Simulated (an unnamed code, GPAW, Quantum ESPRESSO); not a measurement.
# Bands by layer and vacuum level of monolayer T-SnSe2, part 7 of 9

Wanted: the bands by layer, the work function or ionisation potential, and valence spectra of monolayer T-SnSe2. Spin–orbit coupling is left out of the bands unless a step names it.

unnamed code, Quantum ESPRESSO 7.5 and GPAW 26.7.0; DFT, PBE, plane-wave PAW, default files, scalar-relativistic (the session's first sound run).

So far. Step 4 (Bands by layer): The largest force component on a free atom is 0.085 eV/Å. The relaxation held a dispersion term that this run leaves out, so the two needn't agree; the term doesn't enter the levels.

**9. The same cell in GPAW**

This step: DFT, PBE, PAW datasets of GPAW, plane waves, scalar-relativistic (GPAW 26.7.0).

GPAW, with its own PAW datasets and plane waves, is a further check on the main run's cell.

run.py reads:

```python
import json
import numpy as np
from ase import Atoms
from ase.parallel import paropen
from gpaw import GPAW, PW, FermiDirac, Mixer, MixerDif, setup_paths

atoms = Atoms(['Se', 'Sn', 'Se'],
              cell=[[3.828682, 0.0, -0.0], [-1.914341, 3.315736, 0.0], [-0.0, 0.0, 18.055728]],
              scaled_positions=[[0.333333, 0.666667, 0.588549], [0.0, -0.0, 0.5], [0.666667, 0.333333, 0.411451]],
              pbc=(True, True, True))
params = dict(mode=PW(420),
              xc='PBE',
              kpts={'size': (12, 12, 1), 'gamma': True},
              occupations=FermiDirac(0.02),
              nbands=-8,
              maxiter=200,
              txt='gs.txt',
              mixer=Mixer(0.05, 8, 80))
atoms.calc = calc = GPAW(**params)
atoms.get_potential_energy()
ef = calc.get_fermi_level()
nk, ns = len(calc.get_ibz_k_points()), calc.get_number_of_spins()
out = dict(free=atoms.get_potential_energy(force_consistent=True), ef=ef, nel=calc.get_number_of_electrons(), cell=atoms.cell[:], frac=atoms.get_scaled_positions(wrap=False),
           eig=[[calc.get_eigenvalues(k, s) for k in range(nk)] for s in range(ns)], forces=atoms.get_forces(apply_constraint=False))
out['v'] = calc.get_electrostatic_potential().mean(axis=(0, 1))
out['site_potential'] = calc.get_atomic_electrostatic_potentials()
dos = calc.dos(shift_fermi_level=False)
e = ef + np.arange(-30, 12, 0.05)
out['e'], out['dos'] = e - ef, dos.raw_dos(e, width=0.12)
kpts = [[0.333333, 0.333333, 0.0], [0.316667, 0.316667, 0.0], [0.3, 0.3, 0.0], [0.283333, 0.283333, 0.0], ..., [0.35, 0.3, 0.0]]  # list cut here
bands = calc.fixed_density(kpts=kpts, symmetry='off', txt='bands.txt', convergence={'bands': -2})
out['band_e'] = [[bands.get_eigenvalues(k, s) for k in range(len(kpts))] for s in range(ns)]
bands.write('bands.gpw', mode='all')
with paropen('out.json', 'w') as f:
    json.dump(out, f, default=lambda a: a.tolist())
```

The run is started by

```console
$ OMP_NUM_THREADS=1 mpirun -n 8 gpaw python run.py > run.log
```

Numbers of over 12 decimals in the logs are rounded to 6 here.

Output:

```text
__  _  _
 | _ |_)|_||  |
 |__||  | ||/\| - 26.7.0

units:  Angstrom and eV
cores:  8
OpenMP: True

Versions:

Paths:

Git-hashes:

OMP_NUM_THREADS: 1

Environment variables:
  GPAW_CPUPY:          False
  GPAW_DEBUG:          False
  GPAW_MPI_BACKEND:    cgpaw
  GPAW_MPI_OPTIONS:    None
  GPAW_NO_C_EXTENSION: False
  GPAW_NO_GPU_MPI:     False
  GPAW_TRACE:          False
  GPAW_USE_GPUS:       False

Input parameters:
  mode=PW(ecut=420.0),
  kpts=MonkhorstPack(size=(12, 12, 1), gamma=True),
  maxiter=200,
  mixer=Pulay(name='pulay', nmaxold=8, beta=0.05, weight=80, sigma=0.015, g_ss=None),
  nbands=-8,
  occupations=Occupations(name='fermi-dirac', width=0.02, fixmagmom=False),
  xc=XC(name='PBE')

Diagonalizing LCAO Hamiltonian
Converting LCAO to pw mode

         Se

       Sn
             Se

Atoms  # Å, Bohr magnetons
|   | symbol |         x |        y |         z |    initial magnetic moments |
|---|--------|-----------|----------|-----------|-----------------------------|
| 0 |     Se | -0.000002 | 2.210492 | 10.626681 | ( 0.0000,  0.0000,  0.0000) |
| 1 |     Sn |  0.000000 | 0.000000 |  9.027864 | ( 0.0000,  0.0000,  0.0000) |
| 2 |     Se |  1.914343 | 1.105244 |  7.429047 | ( 0.0000,  0.0000,  0.0000) |

Unit cell  # Å
| periodic |         x |        y |         z |   lengths |     angles |
|----------|-----------|----------|-----------|-----------|------------|
|      yes |  3.828682 | 0.000000 | -0.000000 |  3.828682 |  90.000000 |
|      yes | -1.914341 | 3.315736 |  0.000000 |  3.828682 |  90.000000 |
|      yes | -0.000000 | 0.000000 | 18.055728 | 18.055728 | 119.999999 |

Number of symmetries: 2
Symmetry operations  # r_c * U_cc + t_c -> r_c
|   | kind |            matrix            |
|---|------|------------------------------|
| 0 |  E   |  1, 0, 0,  0, 1, 0,  0, 0, 1 |
| 1 |  i   | -1, 0, 0,  0,-1, 0,  0, 0,-1 |

BZ-sampling:
  Number of BZ points: 144
  Number of IBZ points: 74

  Monkhorst-Pack size: [12, 12, 1]
  Monkhorst-Pack shift: [0.041667, 0.041667, 0.0]

K-points  # in reciprocal-cell coordinates
|     |                                coordinates |     weight |
|-----|--------------------------------------------|------------|
|   0 | ( -0.00000000,  -0.00000000,   0.00000000) | 0.00694444 |
|   1 | ( -0.00000000,   0.08333333,   0.00000000) | 0.01388889 |
|   2 | ( -0.00000000,   0.16666667,   0.00000000) | 0.01388889 |
|   3 | ( -0.00000000,   0.25000000,   0.00000000) | 0.01388889 |
|   4 | ( -0.00000000,   0.33333333,   0.00000000) | 0.01388889 |
|   5 | ( -0.00000000,   0.41666667,   0.00000000) | 0.01388889 |
|   6 | ( -0.00000000,   0.50000000,   0.00000000) | 0.00694444 |
|   7 | (  0.08333333,  -0.41666667,   0.00000000) | 0.01388889 |
|   8 | (  0.08333333,  -0.33333333,   0.00000000) | 0.01388889 |
|   9 | (  0.08333333,  -0.25000000,   0.00000000) | 0.01388889 |
| ... |                                            |            |
|  73 | (  0.50000000,   0.50000000,   0.00000000) | 0.00694444 |

Plane wave coefficients: 4513
Cutoff: 420.0 eV

Spin-components: 1 (collinear spins)
Bands:           21
Projectors:      16
Spin-degeneracy: 2
Datatype:        complex128

  Storage: CPU
  Wave functions: 110_122_656 bytes (13_765_332 per core)
  Projectors: 120_610_528 bytes (15_076_316 per core)

Parallelization:
  kpt:    8
  domain: 1
  band:   1

Density:
  Valence electrons: 26.0
  Components: 1
  Grid points: [20 20 90]
  Charge: 0.0  # |e|

Potential:
  Grid points: [20 20 90]

species:
  Se:
    name:    Selenium
    Z:       34.0
    valence: 6
    core:    28
    charge:  0.0  # [|e|]
    file:    Se.PBE.gz
    compensation charges:
      type: gauss
      rc: 0.27  # [Å]
      lmax: 2
    cutoffs:
      filter: 1.77  # [Å]
      core: 2.67  # [Å]
    projectors
    | kind |    occ | energy [eV] | rcut [Å] |
    |------|--------|-------------|----------|
    |   4s |  2.000 |     -17.277 |    0.847 |
    |   4p |  4.000 |      -6.512 |    1.005 |
    |    s |        |       9.935 |    0.847 |
    |    p |        |      20.699 |    1.005 |
    |    d |        |       0.000 |    0.847 |

    Using partial waves for Se as LCAO basis

  Sn:
    name:    Tin
    Z:       50.0
    valence: 14
    core:    36
    charge:  0.0  # [|e|]
    file:    Sn.PBE.gz
    compensation charges:
      type: gauss
      rc: 0.38  # [Å]
      lmax: 2
    cutoffs:
      filter: 2.23  # [Å]
      core: 2.35  # [Å]
    projectors
    | kind |    occ | energy [eV] | rcut [Å] |
    |------|--------|-------------|----------|
    |   5s |  2.000 |     -10.538 |    1.201 |
    |   5p |  2.000 |      -3.696 |    1.270 |
    |   4d | 10.000 |     -25.845 |    1.185 |
    |    s |        |      16.674 |    1.201 |
    |    p |        |      23.515 |    1.270 |
    |    d |        |       1.367 |    1.185 |

    Using partial waves for Sn as LCAO basis

Reference energy: -300217.757568  # eV

eigensolver:
  PPCG
  Converge bands: occupied
  niter=2

density mixing:
  Pulay-Mixer
  Linear mixing parameters: 0.05
  Old densities: 8
  Fourier metric: weight=80, sigma=0.015

occupation numbers:
  Fermi-Dirac:
    width: 0.0200  # eV

poisson solver:
  ecut: 3360.0  # eV

xc functional:
  name: PBE with 2 nearest neighbor stencil

convergence criteria:
- Maximum [total energy] change in last 3 cyles: 0.0005 eV / valence electron
- Maximum integral of absolute [dens]ity change: 0.0001 electrons / valence electron
- Maximum integral of absolute [eigenst]ate change: 4e-08 eV^2 / valence electron
maximum number of iterations: 200

SCF iterations
|iter     |      energy | eigst |  dens |
|---------|-------------|-------|-------|
|iter:   1|  -12.203530 | +0.02 |       |
|iter:   2|  -12.152435 | -2.00 | -1.22 |
|iter:   3|  -11.982167 | -2.04 | -1.26 |
|iter:   4|  -11.976734 | -2.92 | -1.51 |
|iter:   5|  -11.971931c| -2.95 | -1.64 |
|iter:   6|  -11.971586c| -3.58 | -1.99 |
|iter:   7|  -11.970652c| -4.23 | -2.59 |
|iter:   8|  -11.970682c| -5.40 | -3.08 |
|iter:   9|  -11.970679c| -6.16 | -3.23 |
|iter:  10|  -11.970681c| -6.55 | -3.69 |
|iter:  11|  -11.970682c| -6.78 | -3.80 |
|iter:  12|  -11.970682c| -7.62c| -4.55c|

Converged in 12 steps
Energy contributions relative to reference atoms: (reference = -300217.757568)

Energy contributions:
  Kinetic:          22.724453
  Coulomb:         -21.219323
  Zero:             -0.119737
  External:          0.000000
  Xc:              -13.356074
  Entropy:          -0.000000
  Spinorbit:         0.000000
  ----------------------------
  Free energy:     -11.970682
  Extrapolated:    -11.970682

dipole moment: (-6.380257, -11.050930, 0.000144)  # |e|*Ang

Fermi level: -1.864
Eigenvalues  # (at kpt = [-0.000, -0.000, 0.000])
| band index |      eig [eV] | occ [0-2] |
|------------|---------------|-----------|
|          0 |       -23.404 |     2.000 |
|        ... |               |           |
|          5 |       -15.746 |     2.000 |
|          6 |       -14.439 |     2.000 |
|          7 |        -7.892 |     2.000 |
|          8 |        -3.429 |     2.000 |
|          9 |        -2.729 |     2.000 |
|         10 |        -2.729 |     2.000 |
|         11 |        -2.338 |     2.000 |
|         12 |        -2.338 |     2.000 |
|         13 |        -0.669 |     0.000 |
|         14 |         0.849 |     0.000 |
|         15 |         2.355 |     0.000 |
|         16 |         2.355 |     0.000 |
|         17 |         3.216 |     0.000 |
|         18 |         3.425 |     0.000 |
|         19 |         4.280 |     0.000 |
|         20 |         5.628 |     0.000 |

Gap: 0.791 eV
Transition (v -> c):
  (s=0, k=11, n=12, [0.08, -0.08, 0.00]) -> (s=0, k=67, n=13, [0.50, -0.00, 0.00])
Direct/indirect transitions are different
Direct gap: 1.125 eV
Transition at: (s=0, k=73, n=12, [0.50, 0.50, 0.00])

Forces  # eV/Ang
|        x |        y |        z |
|----------|----------|----------|
|  0.00000 | -0.00001 |  0.06370 |  # Se   0
|  0.00000 |  0.00000 |  0.00000 |  # Sn   1
| -0.00000 |  0.00001 | -0.06370 |  # Se   2

```

Hardware: 8 MPI ranks of AMD EPYC 9B14 (Zen 4), shared host.

This step gave:

```
free energy                                                         : -11.97 eV
Fermi energy                                                        : -1.864 eV
gap on the k-mesh                                                   : 0.7914 eV
ionisation potential, upper face                                    : 5.990 eV
upper vacuum level less the lowest empty level (Kohn–Sham affinity) : 5.199 eV
ionisation potential, lower face                                    : 5.990 eV
```

A(k,E), total over k along the path and E. Zero: valence-band maximum.

Ten even steps from '_' (0.02 eV⁻¹) to '@' (3.60 eV⁻¹), each cell a mean:
```
##**--..::====::--==--..::..::==##++::::----====--==########
____..------==**##==++##%%##**==..____....______..--..______
________________..==--______..--====------------::__________
____________________::--::----..____________________________
________________________..__________________________________
____..::------==--==--______::----::________________________
------::..__________..--====..____..--::____________--------
______________________________________..------::----________
____________________________________________......__________
________....__..::++##%%@@%%++==========------::..__________
**++==------**%%**====%%##%%%%**----========++++**####++****
..--==============##@@======####@@++::______________..::::..
________----..__==++__________--::==**++==--::....__________
____::--..__::**==______________--....--==++****##**==..____
--==--::==++**::__________________--::____________..======--
@@##**++==--________________________::--..____________--##@@
__......________________________________::==------------..__
______________________________________________..____________
__________________......::::....____________________________
__________..--------::::::::::--------..____________________
______::----__________________________::--::________________
==----::__________________________________..------------====
```
Columns: k along the path (Å⁻¹) from 0 to 2.59; rows upwards: E (eV) from -7.29 to 5.37.

Peaks of A(k,E) at the labelled points: for each region the eleven nearest the zero at most, each over 6 % of that point's highest, and the highest may be left out; weight and spread sum the levels within three half widths or 0.3 eV, so near peaks share levels. Peaks of the spectral function, the first 40 of 65 rows:

```csv
point,weight on,E (eV),A (1/eV),weight near the peak,rms spread of levels (eV)
K,total,-7.07,3.936,1,0
K,total,-3.63,8.073,2,0
K,total,-3.27,4.31,1,0
K,total,-0.87,7.892,2,0
K,total,1.81,3.993,1,0
K,total,5.23,7.959,2,0
K,top,-7.07,0.475,0.12,0
K,top,-3.63,2.09,0.514,0
K,top,-3.27,1.4,0.332,0
K,top,-0.87,2.718,0.689,0
K,top,1.81,1.311,0.329,0
K,top,5.23,2.018,0.507,0
K,middle,-7.07,1.703,0.433,0
K,middle,-3.63,1.992,0.502,0
K,middle,-3.27,0.319,0.056,0
K,middle,-0.87,0.814,0.206,0
K,middle,1.81,0.961,0.241,0
K,middle,5.23,2.61,0.656,0
Γ,total,-5.61,3.953,1,0
Γ,total,-1.15,4.123,1,0
Γ,total,-0.45,8.319,2,0
Γ,total,-0.07,8.276,2,0
Γ,total,1.61,4.018,1,0
Γ,total,3.13,4.006,1,0
Γ,total,4.63,8.032,2,0
Γ,top,-5.61,0.98,0.248,0
Γ,top,-1.15,1.302,0.316,0
Γ,top,-0.45,2.66,0.636,0
Γ,top,-0.07,2.978,0.724,0
Γ,top,1.61,0.903,0.224,0
Γ,top,3.13,0.915,0.228,0
Γ,top,4.63,1.305,0.323,0
Γ,middle,-5.61,1.419,0.359,0
Γ,middle,-1.15,0.426,0.103,0
Γ,middle,-0.45,1.003,0.246,0
Γ,middle,-0.07,0.552,0.128,0
Γ,middle,1.61,0.91,0.228,0
Γ,middle,3.13,0.651,0.161,0
Γ,middle,4.63,3.347,0.84,0
M,total,-6.95,3.965,1,0
```

From the valence-band maximum. Table of planar mean, electrostatic potential by z:

z (Å), planar mean, electrostatic potential (eV) and a bar from the least value:
```
      0.0        6.0 ##############################
      0.5        6.0 ##############################
      1.0        6.0 ##############################
      1.5        6.0 ##############################
      2.0        6.0 ##############################
      2.5        6.0 ##############################
      3.0        6.0 ##############################
      3.5        6.0 ##############################
      4.0        6.0 ##############################
      4.5        6.0 ##############################
      5.0        6.0 ##############################
      5.5        5.9 ##############################
      6.0        5.4 #############################
      6.5        3.4 ##########################
      7.0       -4.4 ###############
      7.5      -13.3 #
      8.0       -4.5 ##############
      8.5       -6.5 ###########
      9.0      -14.2 
      9.5       -7.5 ##########
     10.0       -4.0 ###############
     10.5      -12.7 ##
     11.0       -5.9 ############
     11.5        2.9 #########################
     12.0        5.3 #############################
     12.5        5.8 ##############################
     13.0        6.0 ##############################
     13.5        6.0 ##############################
     14.0        6.0 ##############################
     14.5        6.0 ##############################
     15.0        6.0 ##############################
     15.5        6.0 ##############################
     16.0        6.0 ##############################
     16.5        6.0 ##############################
     17.0        6.0 ##############################
     17.5        6.0 ##############################
```

The DOS has structure finer than the step of the table below, so its rows give means over 1 eV, whole bins alone (the curve runs from -22.5 to 6.21 eV). Peaks (eV: height): -21.1: 43.3, -11.6: 5.76, -0.8: 5.32, 5.3: 5.91.

DOS against E, zero at the valence-band maximum; means over each step:

E (eV), DOS (states/eV/cell) and a bar:
```
      -21       10.0 ##############################
      -20        0.0 
      -19        0.0 
      -18        0.0 
      -17        0.0 
      -16        0.0 
      -15        0.0 
      -14        0.0 
      -13        0.8 ##
      -12        2.8 ########
      -11        0.4 #
      -10        0.0 
       -9        0.0 
       -8        0.0 
       -7        1.0 ###
       -6        1.0 ###
       -5        0.0 
       -4        1.3 ####
       -3        1.6 #####
       -2        2.2 #######
       -1        3.4 ##########
        0        1.5 ####
        1        0.6 ##
        2        1.4 ####
        3        0.0 
        4        1.2 ###
        5        3.2 #########
```

Levels are drawn here with a half width of 0.08 eV, so heights of A(k,E) don't compare between steps with other widths.

[end of part 7 of 9]

[Logs are printed without paths, hosts, clocks, repeated set-up lines and the standing remarks that a program may print on its own settings, such as how far it seeks lower states.]

[Hosts, paths, dates, database ids (printed as entryN), source tags and the programs' standing remarks are cut or masked in the printed files.]

[Maps of the electrostatic potential energy from the unnamed code leave out the sawtooth potential of an applied field or a dipole correction, so their vacuum need not be flat; work functions include it.]
